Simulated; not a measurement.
# The ZnS/ZnSe superlattice along [001]: levels across the interface

How do the two sides of the ZnS/ZnSe superlattice along [001] line up?

Method: DFT, LDA, plane-wave PAW, scalar-relativistic; PAW set soft_1.

Most raw output is cut from this account.

## 1. Starting point

The cell holds 16 atoms: 8 Zn, 4 S and 4 Se. Its edges and angles: a = 3.821 Å, b = 3.821 Å, c = 22.723 Å, α = 90.0°, β = 90.0°, γ = 90.0°. It derives from ZnS and ZnSe. How the cell was made: superlattice; lower half ZnS; upper half ZnSe; 8 atomic planes a side; in-plane lattice 5.404 Å as the cubic edge; in-plane lattice (Å): 5.404. The structure's axis is c.

Coordinates:

```cif
data_structure
_symmetry_space_group_name_H-M 'P 1'
_symmetry_Int_Tables_number 1
_cell_length_a 3.8212
_cell_length_b 3.8212
_cell_length_c 22.7231
_cell_angle_alpha 90.000
_cell_angle_beta 90.000
_cell_angle_gamma 90.000
_cell_volume 331.79
loop_
_atom_site_label
_atom_site_type_symbol
_atom_site_fract_x
_atom_site_fract_y
_atom_site_fract_z
_atom_site_occupancy
Zn1 Zn 0.00000 0.00000 0.00000 1
S2 S 0.50000 0.00000 0.05945 1
Zn3 Zn 0.50000 0.50000 0.11891 1
S4 S 0.00000 0.50000 0.17836 1
Zn5 Zn 0.00000 0.00000 0.23782 1
S6 S 0.50000 0.00000 0.29727 1
Zn7 Zn 0.50000 0.50000 0.35673 1
S8 S 0.00000 0.50000 0.41618 1
Zn9 Zn 0.00000 0.00000 0.47564 1
Se10 Se 0.50000 0.00000 0.54118 1
Zn11 Zn 0.50000 0.50000 0.60673 1
Se12 Se 0.00000 0.50000 0.67227 1
Zn13 Zn 0.00000 0.00000 0.73782 1
Se14 Se 0.50000 0.00000 0.80336 1
Zn15 Zn 0.50000 0.50000 0.86891 1
Se16 Se 0.00000 0.50000 0.93445 1
```

## 2. Relaxation

Atoms near a foreign or missing neighbour move off the ideal sites, so they are relaxed first.

The input, input.yaml:

```yaml
crystal:
  lattice:
    - [3.8212050455, 0.0, 0.0]
    - [0.0, 3.8212050455, 0.0]
    - [0.0, 0.0, 22.72312]
  atoms:
    - { symbol: Zn, position: [0.0, 0.0, 0.0] }
    - { symbol: S, position: [0.5, 0.0, 0.0594548636] }
    - { symbol: Zn, position: [0.5, 0.5, 0.1189097272] }
    - { symbol: S, position: [0.0, 0.5, 0.1783645908] }
    - { symbol: Zn, position: [0.0, 0.0, 0.2378194544] }
    - { symbol: S, position: [0.5, 0.0, 0.297274318] }
    - { symbol: Zn, position: [0.5, 0.5, 0.3567291816] }
    - { symbol: S, position: [0.0, 0.5, 0.4161840451] }
    - { symbol: Zn, position: [0.0, 0.0, 0.4756389087] }
    - { symbol: Se, position: [0.5, 0.0, 0.5411840451] }
    - { symbol: Zn, position: [0.5, 0.5, 0.6067291816] }
    - { symbol: Se, position: [0.0, 0.5, 0.672274318] }
    - { symbol: Zn, position: [0.0, 0.0, 0.7378194544] }
    - { symbol: Se, position: [0.5, 0.0, 0.8033645908] }
    - { symbol: Zn, position: [0.5, 0.5, 0.8689097272] }
    - { symbol: Se, position: [0.0, 0.5, 0.9344548636] }
kpoints:
  mp_grid: { grid: [6, 6, 1] }
scf:
  occupations: { method: fermi_dirac, width: 0.02 }
  n_extra_bands: 16
hamiltonian:
  xc: lda
  pseudopotentials: { kind: paw, paw: { folder: soft_1 }, xc_functional: pbe }
output:
  forces: true
relax:
  f_tol: 0.03
  max_steps: 40
  cell: { fix: [a, b, angles] }
```

On the command line:

```
> dft run input.yaml --threads 4 --pin off --max-ram 11264MiB --backend cpu --events-out ev --progress --plain --runs-dir out
```

It took 55 s on 4 threads of Arm Neoverse V1, shared host; peak memory 1.1 GiB.

Step by step:

```tsv
step	energy less that of the first step (eV)	largest force component (eV/Å)	pressure (GPa)	volume (Å³)
1	0.0000	0.0500	-2.56	331.79
2	-0.1596	0.0752	-0.49	322.52
3	-0.1760	0.0111	0.42	318.77
4	-0.1760	0.0010	0.38	318.96
5*	-0.1722	0.0010	0.38	318.96
```

Relaxation steps marked * repeat the geometry before them on a plane-wave basis chosen anew for their cell, so energy and pressure can jump there.

Forces are held to the 8 operations that the run works with; a distortion that breaks them can't arise in this run.

```tsv
cell as run	before	after	change
a (Å)	3.821	3.821	+0.0 %
b (Å)	3.821	3.821	+0.0 %
c (Å)	22.723	21.844	-3.9 %
volume (Å³/atom)	20.74	19.93	-3.9 %
```

The atoms that moved most (Å, as changes of fractional coordinates times the final cell):

```tsv
atom	dx	dy	dz	length
Zn1	0.000	0.000	0.031	0.031
Zn9	0.000	0.000	-0.031	0.031
S2	0.000	0.000	0.023	0.023
S8	0.000	0.000	-0.023	0.023
Se16	0.000	0.000	0.022	0.022
Se10	0.000	0.000	-0.022	0.022
Zn7	0.000	0.000	-0.017	0.017
Zn3	0.000	0.000	0.017	0.017
```

This step gave:

| Property | Result |
| --- | --- |
| free energy | -50993.0664 eV |
| Fermi energy | 7.669 eV |
| gap by band count | 1.509 eV |
| symmetry operations | 8 |
| pressure | 0.3779 GPa |

The relaxation ends with a largest force component of 0.0010 eV/Å.

## 3. Layer-resolved bands, DOS and potential

The main run: states along the in-plane path, weighed by the side they lie on, with the projected DOS and the planar potential.

The input, input.yaml:

```yaml
crystal:
  lattice:
    - [3.8212050455, 0.0, 0.0]
    - [0.0, 3.8212050455, 0.0]
    - [0.0, 0.0, 21.8438802359]
  atoms:
    - { symbol: Zn, position: [0.0, 0.0, 0.0014150417] }
    - { symbol: S, position: [0.5, 0.0, 0.0604943916] }
    - { symbol: Zn, position: [0.5, 0.5, 0.1196762277] }
    - { symbol: S, position: [0.0, 0.5, 0.1787413662] }
    - { symbol: Zn, position: [0.0, 0.0, 0.2378194544] }
    - { symbol: S, position: [0.5, 0.0, 0.2968975426] }
    - { symbol: Zn, position: [0.5, 0.5, 0.3559626811] }
    - { symbol: S, position: [0.0, 0.5, 0.4151445171] }
    - { symbol: Zn, position: [0.0, 0.0, 0.4742238671] }
    - { symbol: Se, position: [0.5, 0.0, 0.5401995397] }
    - { symbol: Zn, position: [0.5, 0.5, 0.6059914384] }
    - { symbol: Se, position: [0.0, 0.5, 0.6719098283] }
    - { symbol: Zn, position: [0.0, 0.0, 0.7378194544] }
    - { symbol: Se, position: [0.5, 0.0, 0.8037290805] }
    - { symbol: Zn, position: [0.5, 0.5, 0.8696474704] }
    - { symbol: Se, position: [0.0, 0.5, 0.9354393691] }
kpoints:
  mp_grid: { grid: [6, 6, 2] }
scf:
  occupations: { method: fermi_dirac, width: 0.02 }
  n_extra_bands: 17
hamiltonian:
  xc: lda
  pseudopotentials: { kind: paw, paw: { folder: soft_1 }, xc_functional: pbe }
output:
  forces: true
  stress: true
  write_potential: true
  volumetric_format: []
  dos:
    projected: true
    de: 0.05
    e_range: [-30, 12]
    nscf_kmesh: { grid: [10, 10, 2] }
    method: { smearing: { sigma: 0.1, scheme: gaussian } }
  eigenstates:
    kpoints:
      - [0.5, 0.5, 0.0]
      - [0.46428571, 0.46428571, 0.0]
      - [0.42857143, 0.42857143, 0.0]
      - [0.39285714, 0.39285714, 0.0]
      - [0.35714286, 0.35714286, 0.0]
      - [0.32142857, 0.32142857, 0.0]
      # [... 26 more points ...]
      - [0.5, 0.4, 0.0]
      - [0.5, 0.45, 0.0]
    e_range: [-8.0, 6.0]
    unfold:
      supercell_matrix: [[1, 0, 0], [0, 1, 0], [0, 0, 1]]
      layers: { axis: 3, edges: [0.11836, 0.29782, 0.61227, 0.79782] }
```

Run time: 2.4 min. Hardware: 4 threads; peak memory 1.7 GiB.

This step gave:

```yaml
free_energy: -50993.0680 eV
fermi_energy: 7.671 eV
pressure: 0.3804 GPa
gap_on_the_k_mesh: 1.509 eV
zero_of_energy: valence-band maximum
share_of_occupied_states_in_no_projected_shell: 0.0112 of the occupied states in the window
```

A(k,E), total over k along the path and E. Zero: valence-band maximum.

Ten even steps from '0' (0.2 eV⁻¹) to '9' (35.1 eV⁻¹), each cell a mean:
```
00000000110000000111111011211110000
00100001111100000110000000011011100
11111221111110001100000000001110111
11111111111111111111111000111111111
11110000000111111111110010000011111
00000000000001110000000000000000000
00000000000000000000000000000000000
00000000000000000000000000000000000
00000000000000000000000000000000000
00000000000000000000000000000000000
00000000000111111100000000000000000
00000000111111111111111111100000000
00000011111111211111222211221000000
00012211111111111111111111222221000
22321111111111111111000000012222322
32211111111111111011000000000122223
00111111000000000000100000000000000
00001100000000000000000000000000000
22221111110000000011111111111122222
22111111000000000001111111111111122
44444433333333333333334444444444444
99999999999999999999999999999999999
```
Columns: k along the path (Å⁻¹) from 0 to 2.81; rows upwards: E (eV) from -6.93 to 5.85.

A(k,E), ZnS middle over k along the path and E. Zero: valence-band maximum.

Ten even steps from '_' (0.04 eV⁻¹) to '@' (6.74 eV⁻¹), each cell a mean:
```
________..____......______________..........______..::::......________
____....____....::....______________..________________........::..____
..........::::::..::::..__________..____________________......__......
............____....................______....______..................
........____________........................____..__________..........
__________________________........____________________________________
______________________________________________________________________
______________________________________________________________________
______________________________________________________________________
______________________________________________________________________
______________________________________________________________________
__________________..........................__________________________
____________............................::::::::::::....______________
________..::......................................::::::......________
..::::::......__..................::......__..______..::::::::::::::..
----::............::....................________________..::::::::----
......................____________..____..____________________........
________....__________________________________________________________
....................________________..................................
::::::::........______________________....................::::::::::::
========----------::::::::::::::::::::------------------------========
%%%%@@@@@@@@@@@@@@%%%%%%%%%%%%%%%%%%%%%%@@@@@@@@@@@@@@@@@@@@@@@@@@%%%%
```
Columns: k along the path (Å⁻¹) from 0 to 2.81; rows upwards: E (eV) from -6.93 to 5.85.

A(k,E), ZnSe middle over k along the path and E. Zero: valence-band maximum.

Values in eV⁻¹, 12 rows by 16 columns, each cell a mean:
```
0.53 0.57 0.39 0.60 1.10 0.62 0.51 0.65 0.86 0.59 0.48 0.52 0.93 0.86 0.76 0.53
0.71 0.82 1.12 1.03 0.80 1.09 0.92 0.90 0.50 0.45 0.43 0.38 0.55 0.77 0.62 0.70
0.99 0.89 0.50 0.23 0.38 0.59 0.80 0.69 0.64 0.60 0.52 0.54 0.54 0.70 1.01 1.00
0.25 0.14 0.07 0.05 0.07 0.21 0.26 0.26 0.17 0.13 0.19 0.19 0.07 0.07 0.12 0.24
0.05 0.05 0.05 0.05 0.06 0.10 0.20 0.13 0.09 0.08 0.07 0.07 0.05 0.05 0.05 0.05
0.05 0.06 0.07 0.12 0.34 0.74 0.90 0.82 0.60 0.49 0.41 0.28 0.11 0.07 0.05 0.05
0.10 0.14 0.44 0.87 0.99 0.92 1.01 0.98 1.07 1.24 1.24 1.27 1.09 0.35 0.14 0.10
1.05 1.28 1.15 0.91 1.09 1.15 0.95 1.02 0.76 0.46 0.57 0.64 0.96 1.47 1.32 1.06
1.35 1.07 0.99 1.04 0.68 0.42 0.38 0.42 0.63 0.60 0.36 0.36 0.39 0.67 1.03 1.35
0.60 0.78 0.80 0.60 0.49 0.38 0.37 0.38 0.48 0.56 0.55 0.51 0.55 0.65 0.70 0.59
1.25 1.05 0.88 0.74 0.64 0.57 0.55 0.57 0.67 0.91 1.12 1.15 1.16 1.12 1.13 1.26
4.48 4.50 4.49 4.46 4.39 4.31 4.27 4.29 4.37 4.44 4.53 4.60 4.56 4.53 4.50 4.48
```
Columns: k along the path (Å⁻¹) from 0 to 2.81; rows upwards: E (eV) from -6.93 to 5.85.

Peaks of A(k,E) at the labelled points: for each region the eleven nearest the zero at most, each over 6 % of that point's highest, less those above the energy where the solved bands run out; weight and spread sum the levels within three half widths or 0.3 eV, so near peaks share levels. Peaks of the spectral function, the first 40 of 86 rows:

```tsv
point	weight on	E (eV)	A (1/eV)	weight near the peak	rms spread of levels (eV)
M	total	-6.64	37.7	40	0.263
M	total	-5.32	9.505	8	0.184
M	total	-2.94	14.83	16	0.257
M	total	2.66	3.901	2	0
M	total	3.6	8.316	6	0.126
M	total	4.26	7.184	4	0.032
M	total	5.2	4.11	4	0.245
M	total	5.68	3.888	4	0.245
M	ZnS middle	-6.68	7.102	7.7	0.282
M	ZnS middle	-5.38	2.767	1.525	0.037
M	ZnS middle	-3.26	2.831	2.685	0.178
M	ZnS middle	2.66	0.58	0.29	0
M	ZnS middle	3.62	1.554	1.017	0.111
M	ZnS middle	4.28	1.489	0.837	0.025
M	ZnS middle	5.22	0.799	0.832	0.244
M	ZnS middle	5.68	0.857	0.832	0.244
M	ZnSe middle	-6.6	6.423	6.58	0.236
M	ZnSe middle	-4.96	2.405	1.379	0.02
M	ZnSe middle	-2.82	3.016	2.816	0.191
M	ZnSe middle	2.66	0.828	0.431	0
M	ZnSe middle	3.58	1.49	1.193	0.135
M	ZnSe middle	4.28	1.111	0.599	0.031
M	ZnSe middle	5.2	0.722	0.65	0.242
M	ZnSe middle	5.68	0.584	0.65	0.242
Γ	total	-4.5	4.043	2	0.013
Γ	total	-2.88	5.817	6	0.275
Γ	total	-2.42	5.555	6	0.316
Γ	total	-2.08	5.668	7	0.374
Γ	total	-1.5	9.785	8	0.258
Γ	total	-0.58	6.242	7	0.296
Γ	total	-0.06	5.104	5	0.231
Γ	total	1.5	2.108	1	0
Γ	total	2.92	6.913	6	0.224
Γ	total	3.9	6.893	7	0.27
Γ	total	5.04	3.857	2	0.018
Γ	ZnS middle	-5.26	0.497	0.13	0
Γ	ZnS middle	-4.5	0.815	0.41	0.011
Γ	ZnS middle	-2.86	1.967	1.628	0.212
Γ	ZnS middle	-2.08	0.876	1.145	0.384
Γ	ZnS middle	-1.48	1.82	1.103	0.066
```

The DOS has structure finer than the step of the table below, so its rows give means over 0.5 eV, whole bins alone (the curve runs from -15.6 to 5.44 eV). Peaks (eV: height): total -12.66: 25.8, -6.86: 109, -6.56: 122; Zn 3d -6.86: 99.2, -6.56: 119; S 3p -6.96: 5.99, -2.66: 6.45, -2.16: 6.74, -1.56: 6.29; Se 4p -5.06: 4.57, -2.06: 6.11, -1.46: 6.29, -1.06: 6.21; Se 4s -12.66: 11.8.

* holds the states left over by the projection beside any projected weight of its own. Table of DOS by E, zero at the valence-band maximum; means over each step; 7 of 8 lines; values in states/eV/cell:

```tsv
E (eV)	total	Zn 3d	S 3p	Se 4p	Se 4s	S 3s	Zn 4s
-14.5	0	0	0	0	0	0	0
-14.0	0.286	0.00103	6.0e-4	4.7e-4	0.0701	0.114	0.0984
-13.5	4.00	0.0582	0.0198	0.0208	1.42	1.39	1.06
-13.0	13.3	0.552	0.0551	0.0633	5.82	5.08	1.70
-12.5	14.4	0.908	0.0232	0.0250	6.28	6.53	0.563
-12.0	0.00432	3.1e-4	0	0	0.00178	0.00217	3.3e-5
-11.5	0	0	0	0	0	0	0
-11.0	0	0	0	0	0	0	0
-10.5	0	0	0	0	0	0	0
-10.0	0	0	0	0	0	0	0
-9.5	0	0	0	0	0	0	0
-9.0	0	0	0	0	0	0	0
-8.5	0	0	0	0	0	0	0
-8.0	0	0	0	0	0	0	0
-7.5	0.307	0.253	0.0412	0.00145	1.6e-5	5.4e-5	0.0104
-7.0	63.5	57.1	3.58	1.89	0.00585	0.0114	0.769
-6.5	89.1	85.6	0.915	1.36	0.177	0.220	0.718
-6.0	7.71	6.55	0.350	0.194	0.166	0.177	0.244
-5.5	6.53	0.907	2.63	1.31	0.0650	0.117	1.42
-5.0	11.2	1.70	2.69	3.61	0.191	0.260	2.56
-4.5	5.04	0.901	1.24	1.54	0.194	0.210	0.858
-4.0	3.59	0.568	1.10	1.01	0.172	0.172	0.481
-3.5	7.70	0.715	3.97	2.14	0.115	0.129	0.348
-3.0	10.4	0.766	4.70	3.96	0.114	0.116	0.364
-2.5	12.2	0.758	5.71	4.86	0.0722	0.0771	0.262
-2.0	13.2	0.801	5.80	5.73	0.0728	0.0643	0.224
-1.5	12.2	0.734	5.26	5.56	0.0369	0.0348	0.119
-1.0	8.56	0.504	2.78	4.86	0.0260	0.0158	0.0649
-0.5	4.08	0.240	0.892	2.80	0.00863	0.00659	0.0211
0.0	0.678	0.0396	0.0845	0.538	4.2e-4	2.9e-4	8.9e-4
0.5	1.4e-4	0	1.3e-5	1.2e-4	0	0	0
1.0	0	0	0	0	0	0	3.0e-5
1.5	0.0204	0	7.5e-5	2.7e-5	0.00353	0.00374	0.0129
2.0	0.159	6.0e-4	0.0108	0.0145	0.0206	0.0216	0.0872
2.5	0.784	0.00274	0.0515	0.0684	0.0502	0.0655	0.350
3.0	4.78	0.0155	0.300	0.356	0.175	0.222	1.65
3.5	9.41	0.0311	0.660	0.730	0.198	0.272	2.90
4.0	12.1	0.0366	1.00	1.02	0.212	0.261	3.91
4.5	8.95	0.0242	0.723	0.805	0.0969	0.119	2.61
5.0	6.19	0.0139	0.495	0.347	0.0250	0.0433	1.25
```

This run's widths, added to any smearing of the DOS itself: Gaussian 0.45 eV, Lorentzian 0.05 eV. Intensity against binding energy, zero at the valence-band maximum; values in % of the maximum within 13 eV:

```tsv
binding energy (eV)	21.2 eV	40.8 eV	100 eV	1486.7 eV	5950 eV
-1.0	0.180	0.0240	0.0193	0.0372	0.0720
-0.5	0.412	0.0403	0.0283	0.0719	0.159
0.0	4.25	0.276	0.138	0.624	1.61
0.5	18.1	1.16	0.601	2.59	6.62
1.0	34.4	2.32	1.34	4.88	12.0
1.5	45.1	3.21	2.06	6.31	14.7
2.0	47.7	3.49	2.30	6.77	15.8
2.5	43.4	3.29	2.24	6.22	14.4
3.0	35.5	2.90	2.06	5.39	12.6
3.5	23.5	2.27	1.75	3.90	8.85
4.0	10.5	1.42	1.14	2.48	6.49
4.5	13.8	2.05	1.63	3.59	9.57
5.0	27.1	3.68	2.88	6.58	17.8
5.5	16.5	2.78	2.39	4.27	9.81
6.0	14.3	13.5	13.5	13.9	10.9
6.5	85.0	90.1	90.2	90.1	55.5
7.0	69.3	63.0	62.9	63.3	39.8
7.5	4.44	3.90	3.89	3.92	2.52
8.0	0.553	0.478	0.476	0.489	0.356
8.5	0.278	0.230	0.228	0.240	0.201
9.0	0.175	0.139	0.137	0.149	0.150
9.5	0.122	0.0947	0.0928	0.107	0.134
10.0	0.0915	0.0702	0.0681	0.0853	0.142
10.5	0.0716	0.0564	0.0537	0.0775	0.175
11.0	0.0579	0.0503	0.0462	0.0841	0.259
11.5	-	0.0556	0.0475	0.125	0.506
12.0	-	0.225	0.163	0.749	3.68
12.5	-	3.82	2.65	14.1	72.5
13.0	-	3.33	2.26	13.3	71.0
13.5	-	0.921	0.587	3.92	21.3
14.0	-	0.136	0.0879	0.534	2.81
14.5	-	0.0273	0.0219	0.0745	0.339
15.0	-	0.0186	0.0157	0.0429	0.177
15.5	-	0.0145	0.0127	0.0301	0.114
```

Maxima picked by a test of local sharpness, so broad peaks and shoulders can be missing; peaks within 0.45 eV of a curve's cut are left out. Valence peaks, by row:

```tsv
photon energy (eV)	binding energy (eV)	height (% of the maximum within 13 eV)	main shell	its share (%)
21.2	6.732	100	Zn 3d	80.09
21.2	5.132	28.56	Se 4p	61.8
21.2	2.132	48.2	Se 4p	63.31
40.8	12.68	5.011	S 3s	54.23
40.8	6.632	100	Zn 3d	99.03
100	6.632	100	Zn 3d	99.51
1487	12.73	19.11	Se 4s	48.97
1487	6.632	100	Zn 3d	97.48
1487	5.132	6.873	Se 4p	34.39
5950	12.73	100	Se 4s	64.45
5950	6.682	61.55	Zn 3d	86.07
5950	5.082	18.48	Se 4p	39
5950	2.132	16.09	Se 4p	75.69
```

The planar mean, electrostatic potential oscillates, so the rows of the table below give means over windows of 1 Å about each position, cut where the curve ends. Its maxima inside the range that stand out by 2 % of the span (Å: eV): 0.7: -3.04, 1.9: -3.02, 3.3: -3.05, 4.5: -3.03, 5.8: -3.06, 7.1: -3.05, 8.4: -3.01, 9.6: -3.07, 11.8: -0.181, 14.7: -0.195, 17.6: -0.221, 20.4: -0.199. Its minima: 1.3: -3.82, 2.6: -5.75, 3.9: -3.81, 5.2: -5.72, 6.6: -3.80, 7.7: -5.71, 9.0: -3.81, 10.3: -5.70, 13.3: -5.64, 16.2: -5.61, 18.9: -5.58.

From the valence-band maximum. Table of planar mean, electrostatic potential by z; means over each step:

z (Å), planar mean, electrostatic potential (eV) and a bar from the least value:
```
        0      -4.89 
        1      -3.47 ##########
        2      -3.76 ########
        3      -4.26 #####
        4      -3.51 ##########
        5      -4.63 ##
        6      -3.52 ##########
        7      -3.56 ##########
        8      -4.57 ##
        9      -3.51 ##########
       10      -4.31 ####
       11      -2.60 #################
       12      -0.76 ##############################
       13      -4.23 #####
       14      -2.06 #####################
       15      -0.96 #############################
       16      -4.46 ###
       17      -1.60 ########################
       18      -1.23 ###########################
       19      -4.57 ##
       20      -1.22 ###########################
       21      -1.63 ########################
```

(Continued in part 2 of 2.)

[Logs are printed without paths, hosts, clocks, repeated set-up lines and the standing remarks that a program may print on its own settings, such as how far it seeks lower states.]

[Hosts, paths, dates, database ids (printed as entryN), source tags and the programs' standing remarks are cut or masked in the printed files.]

[Maps of the electrostatic potential energy from the program leave out the sawtooth potential of an applied field or a dipole correction, so their vacuum need not be flat; work functions include it.]
